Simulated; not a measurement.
# How fast states decay through Li2HN, part 2 of 2

Aim: the decay constants that govern tunnelling through Li2HN.

PBE DFT, plane waves, PAW files (the session's first sound run).

So far, decay constant at the filling level, zone centre (Å⁻¹): step 3 (decaying states in the gap, plane (101), k-mesh 9×9×9) 0.264.

### Step 5. Decaying states in the gap, plane (110), k-mesh 12×12×12

Level of this step: PBE DFT, plane waves, PAW files; complex bands by layer matching along the plane's normal.

The same for the (110) plane, at (0, 0) and (0.5, 0), to see how the decay depends on direction.

Contents of input.yaml:

```yaml
crystal:
  lattice:
    - [3.6773007252, 0.0, 0.0]
    - [0.1469008769, 5.1461930278, 0.0]
    - [-1.7651999242, 2.5730965139, 1.8015508543]
  atoms:
    - { symbol: Li, position: [0.56442, 0.28221, 0.0] }
    - { symbol: Li, position: [0.494492, 0.747246, 0.0] }
    - { symbol: H, position: [0.177034, 0.088517, 0.0] }
    - { symbol: "N", position: [0.950052, 0.975026, 0.0] }
kpoints:
  mp_grid: { grid: [12, 12, 12] }
scf:
  occupations: { method: fixed }
hamiltonian:
  xc: pbe
output:
  eigenvalues: true
  transmission:
    leads: [[0, 0]]
    kpoints: [[0.0, 0.0], [0.5, 0.0]]
    e_range: [-1.0, 3.5]
    de: 0.08
```

The run is started by

```sh
$ dft run input.yaml --threads 2 --pin off --max-ram 4096MiB --backend cpu --events-out ev --progress --plain --runs-dir out
```

Numbers of over 12 decimals in the logs are rounded to 6 here.

What it wrote:

```text
[...]
Crystal: 4 atoms, lattice volume = 34.093 Å³
Basis set: ecut = 420 eV, 665 PW (Γ)
Bands: 10, of which v1, the nominal top of the filled ones, is band 6 counted from 1 (5 counted from 0)
Symmetry: 6 space group operations
[...]
k-points: 189 of 1728 (time reversal used)
[...]
SCF iter   1: F=—  HF=-810.896360 eV  |F-HF|=—  |Δ(HF+E_count)|=         —  Δρ=4.05e-3  dr2=3.12e-3  ethr=1.77e-3  ⟨swp⟩=3.7  Hψ=9693  notcnv=0  defer=367
[...]
SCF iter   6: F=-810.896203 eV  HF=-810.896203 eV  |F-HF|=2.85e-9  |Δ(HF+E_count)|=   6.42e-8  Δρ=3.22e-6  dr2=2.27e-9  ethr=6.04e-10  ⟨swp⟩=2.1  Hψ=7581  notcnv=0
SCF 1 converged in 6 iterations: F = -810.896203 eV  dr2 = 2.27e-9
[...]
transmission: 3 of 6 steps passed
transmission: 6 of 6 steps passed
SCF converged after 6 iterations
Free energy (F): -810.896203 eV
[...]
Internal energy: -810.896203 eV  (E = F + TS)
E sigma→0 (E₀):  -810.896203 eV
Fermi energy:    2.809589 eV
[...]
--- Band table (eV; the first three rows and the last of 189) ---
[...]
--- Transmission ---
  basis      : 169 plane waves across, 3 finite elements along
  points     : 2, as listed
[...]
crystal 0  : Li2H1N1, at the sites [0, 0], period 1.8016 Å: whole cells are its period
[...]
channels       : 0.000000e0 a spin
[...]
slowest decay  : 0.2622 /Å at (0.0000, 0.0000)
```

Elapsed: 32 s, on 2 threads of Arm Neoverse N1, shared host; peak memory 0.44 GiB.

This step gave:

| Item | Value |
| --- | --- |
| level to which the leads are filled | 1.253 eV from the Fermi level |
| decay constant at the filling level, zone centre | 0.2622 Å⁻¹ |
| decay constant at the filling level, slowest listed point | 0.2622 Å⁻¹ |

K parallel (0, 0); values up to 1.5 1/Å, a degenerate pair printed once or twice; energies at which all values exceed this have no row. The Im kz of the slowest decaying states by energy, zero at the highest filled level on the SCF mesh:

```csv
energy (eV),decay 1 (Å⁻¹),decay 2 (Å⁻¹),decay 3 (Å⁻¹),decay 4 (Å⁻¹)
-1.0000,0.275,0.935,1.22,1.25
-0.7600,0.317,0.942,1.22,1.25
-0.5200,0.344,0.950,1.19,1.27
-0.2800,0.363,0.958,1.15,1.29
-0.0400,0.375,0.965,1.12,1.30
0.2800,0.162,0.341,0.384,0.973
0.5200,0.209,0.385,0.444,0.978
0.7600,0.238,0.383,0.516,0.981
1.0000,0.255,0.377,0.572,0.958
1.2400,0.262,0.366,0.620,0.913
1.4800,0.261,0.352,0.667,0.863
1.7200,0.249,0.333,0.735,0.784
1.9600,0.224,0.308,0.752,0.979
2.2800,0.159,0.262,0.741,0.974
2.5200,0.213,0.731,0.970,1.16
2.7600,0.135,0.722,0.965,1.13
3.0000,0.712,0.959,1.09,1.22
3.2400,0.703,0.952,1.06,1.18
```

K parallel (0, 0). The Re kz of states that move upwards by energy, zero at the highest filled level on the SCF mesh:

```
energy (eV)  channel 1 (Å⁻¹)  channel 2 (Å⁻¹)
      -1.00           -0.927           -0.398
      -0.84           -0.798           -0.352
      -0.76           -0.737           -0.330
      -0.60           -0.621           -0.284
      -0.52           -0.564           -0.260
      -0.36           -0.448           -0.209
      -0.28           -0.386           -0.181
      -0.12           -0.242           -0.115
      -0.04           -0.136          -0.0642
       0.12                -                -
       0.20                -                -
       0.36                -                -
       0.44                -                -
       0.60                -                -
       0.68                -                -
       0.84                -                -
       0.92                -                -
       1.08                -                -
       1.16                -                -
       1.32                -                -
       1.40                -                -
       1.56                -                -
       1.64                -                -
       1.80                -                -
       1.88                -                -
       2.04                -                -
       2.12                -                -
       2.28                -                -
       2.36                -                -
       2.52           0.0442                -
       2.60            0.112                -
       2.76            0.191                -
       2.84            0.224                -
       3.00            -1.63            0.282
       3.08            -1.59            0.309
       3.24            -1.52            0.360
       3.32            -1.50            0.385
       3.48            -1.45            0.433
```

K parallel (0.5, 0); values up to 1.5 1/Å, a degenerate pair printed once or twice; energies at which all values exceed this have no row. The Im kz of the slowest decaying states by energy, zero at the highest filled level on the SCF mesh:

```csv
energy (eV),decay 1 (Å⁻¹),decay 2 (Å⁻¹),decay 3 (Å⁻¹),decay 4 (Å⁻¹)
-1.00,0.556,0.769,-,-
-0.76,0.571,0.858,-,-
-0.52,0.575,0.923,-,-
-0.36,0.183,0.574,0.958,-
-0.12,0.282,0.568,1.00,-
-0.04,0.304,0.565,1.02,-
0.12,0.342,0.559,1.04,-
0.36,0.384,0.546,1.08,-
0.60,0.416,0.530,1.11,-
0.76,0.433,0.518,1.13,-
1.00,0.454,0.497,1.17,1.47
1.24,0.470,0.473,1.21,1.42
1.48,0.445,0.483,1.31,-
1.72,0.413,0.493,1.30,-
1.88,0.388,0.498,1.30,-
2.12,0.346,0.503,1.29,-
2.36,0.293,0.507,1.28,-
2.60,0.223,0.508,1.27,-
2.84,0.105,0.508,1.26,-
3.00,0.507,1.25,-,-
3.24,0.505,1.24,-,-
3.48,0.500,1.22,-,-
```

At the listed wavevectors the last open channel is at -0.04 eV and the next at +2.52 eV on the grid. At +1.24 eV, the grid energy nearest the filling level (the middle of the gap on the SCF mesh), the slowest state at the listed wavevectors decays with κ = 0.262 Å⁻¹, its amplitude falling by e over 3.8 Å; the first such run, plane (101), gave 0.264 Å⁻¹.

### Step 6. The same cell, other settings: hamiltonian.xc = "rpbe"

This step: PBE DFT, plane waves, PAW files; complex bands by layer matching along the plane's normal; changed: hamiltonian.xc = "rpbe".

This run repeats an earlier one, its twin (the complex run, plane (101)), with one setting changed (hamiltonian.xc; files written aside). It is meant to test how much rests on the functional. Where the input is shown as a difference, that is against the step before, not the twin.

input.yaml, the sections that differ from step 5:

```yaml
crystal:
  lattice:
    - [3.6773007252, 0.0, 0.0]
    - [1.7651999242, 3.1410843908, 0.0]
    - [0.0, 2.0665382249, 2.9515693601]
  atoms:
    - { symbol: Li, position: [0.84663, 0.43558, 0.28221] }
    - { symbol: Li, position: [0.241738, 0.505508, 0.747246] }
    - { symbol: H, position: [0.265551, 0.822966, 0.088517] }
    - { symbol: "N", position: [0.925078, 0.049948, 0.975026] }
kpoints:
  mp_grid: { grid: [9, 9, 9] }
hamiltonian:
  xc: rpbe
# scf, output: as in step 5
```

What it wrote:

```text
[...]
Crystal: 4 atoms, lattice volume = 34.093 Å³
Basis set: ecut = 420 eV, 665 PW (Γ)
Bands: 10, of which v1, the nominal top of the filled ones, is band 6 counted from 1 (5 counted from 0)
Symmetry: 6 space group operations
[...]
k-points: 85 of 729 (time reversal used)
[...]
SCF iter   1: F=—  HF=-813.901107 eV  |F-HF|=—  |Δ(HF+E_count)|=         —  Δρ=5.33e-3  dr2=6.97e-3  ethr=1.77e-3  ⟨swp⟩=3.7  Hψ=4355  notcnv=0  defer=164
[...]
SCF iter   6: F=-813.899405 eV  HF=-813.899405 eV  |F-HF|=1.37e-8  |Δ(HF+E_count)|=   3.10e-7  Δρ=4.66e-6  dr2=4.48e-9  ethr=8.06e-10  ⟨swp⟩=2.9  Hψ=3614  notcnv=0
SCF 1 converged in 6 iterations: F = -813.899405 eV  dr2 = 4.48e-9
[...]
transmission: 4 of 8 steps passed
transmission: 8 of 8 steps passed
SCF converged after 6 iterations
Free energy (F): -813.899405 eV
[...]
Internal energy: -813.899405 eV  (E = F + TS)
E sigma→0 (E₀):  -813.899405 eV
Fermi energy:    2.957619 eV
[...]
--- Band table (eV; the first three rows and the last of 85) ---
[...]
--- Transmission ---
  basis      : 105 plane waves across, 4 finite elements along
  points     : 2, as listed
[...]
crystal 0  : N1H1Li2, at the sites [0, 0], period 2.9516 Å: whole cells are its period
[...]
channels       : 0.000000e0 a spin
[...]
slowest decay  : 0.2710 /Å at (0.0000, 0.0000)
```

Wall time 11 s (2 threads); peak memory 0.36 GiB.

This step gave:

| Item | Value |
| --- | --- |
| free energy | -813.8994 eV |
| Fermi energy | 2.958 eV |
| gap on the k-mesh | 2.598 eV |
| level to which the leads are filled | 1.299 eV from the Fermi level |
| decay constant at the filling level, zone centre | 0.2710 Å⁻¹ |
| decay constant at the filling level, slowest listed point | 0.271 Å⁻¹ |

K parallel (0, 0); values up to 1.5 1/Å, a degenerate pair printed once or twice; energies at which all values exceed this have no row. Table of Im kz of the slowest decaying states by energy, zero at the highest filled level on the SCF mesh:

```csv
energy (eV),decay 1 (Å⁻¹),decay 2 (Å⁻¹),decay 3 (Å⁻¹),decay 4 (Å⁻¹)
-1.0000,0.654,0.909,1.26,1.36
-0.7600,0.480,0.926,1.23,1.34
-0.5200,0.0689,0.940,1.20,1.33
-0.2800,0.955,1.16,1.31,1.36
-0.0400,0.970,1.12,1.29,1.35
0.2800,0.166,0.417,1.02,1.04
0.5200,0.214,0.528,1.02,1.25
0.7600,0.243,0.599,0.999,1.23
1.0000,0.261,0.649,0.983,1.21
1.2400,0.270,0.686,0.965,1.20
1.4800,0.270,0.713,0.947,1.18
1.7200,0.260,0.734,0.928,1.15
1.9600,0.240,0.750,0.909,1.13
2.2800,0.186,0.764,0.883,1.10
2.5200,0.0978,0.771,0.862,1.08
2.7600,0.775,0.842,1.06,1.16
3.0000,0.777,0.821,1.03,1.14
3.2400,0.776,0.801,1.01,1.12
```

K parallel (0.5, 0); values up to 1.5 1/Å, a degenerate pair printed once or twice; energies at which all values exceed this have no row. Im kz of the slowest decaying states against energy, zero at the highest filled level on the SCF mesh:

```csv
energy (eV),decay 1 (Å⁻¹),decay 2 (Å⁻¹),decay 3 (Å⁻¹),decay 4 (Å⁻¹)
-1.00,0.546,-,-,-
-0.76,0.545,-,-,-
-0.52,0.542,1.49,-,-
-0.36,0.125,0.141,0.538,1.49
-0.12,0.280,0.316,0.530,1.48
-0.04,0.311,0.351,0.527,1.48
0.12,0.362,0.406,0.521,1.48
0.36,0.419,0.468,0.509,1.47
0.60,0.461,0.495,0.514,1.47
0.76,0.484,0.485,0.538,1.47
1.00,0.466,0.513,0.569,1.49
1.24,0.446,0.536,0.593,1.48
1.48,0.422,0.555,0.612,1.46
1.72,0.395,0.570,0.628,1.44
1.88,0.375,0.578,0.636,1.43
2.12,0.339,0.587,0.646,1.42
2.36,0.296,0.594,0.654,1.40
2.60,0.242,0.599,0.660,1.38
2.84,0.165,0.601,0.663,1.37
3.00,0.0699,0.602,0.665,1.35
3.24,0.600,0.665,1.34,1.40
3.48,0.597,0.665,1.32,1.37
```

The least decay constant is 0.271 Å⁻¹ against 0.264 Å⁻¹ in the twin: a change of +3 %.

### Step 7. What came out

- band gap: 2.50 eV
- least decay constant at mid-gap, normal to (101): 0.264 Å⁻¹
- least decay constant at mid-gap, normal to (110): 0.262 Å⁻¹
- least decay constant on a mesh, normal to (101): 0.264 Å⁻¹

**Reading.** With PBE, the slowest decay at the wavevectors tried is κ = 0.262 Å⁻¹, normal to (110). Through such a film the transmission near mid-gap falls as exp(−2κd), a factor of ten every 4.4 Å. The directions tried decay at nearly the same rate. A free electron under a barrier of half the gap would need a mass of 0.21 mₑ to decay at this rate. A semilocal functional narrows gaps, so real decay constants are likely larger.

[Logs are printed without paths, hosts, clocks, repeated set-up lines and the standing remarks that a program may print on its own settings, such as how far it seeks lower states.]

[Hosts, paths, dates, database ids (printed as entryN), source tags and the programs' standing remarks are cut or masked in the printed files.]
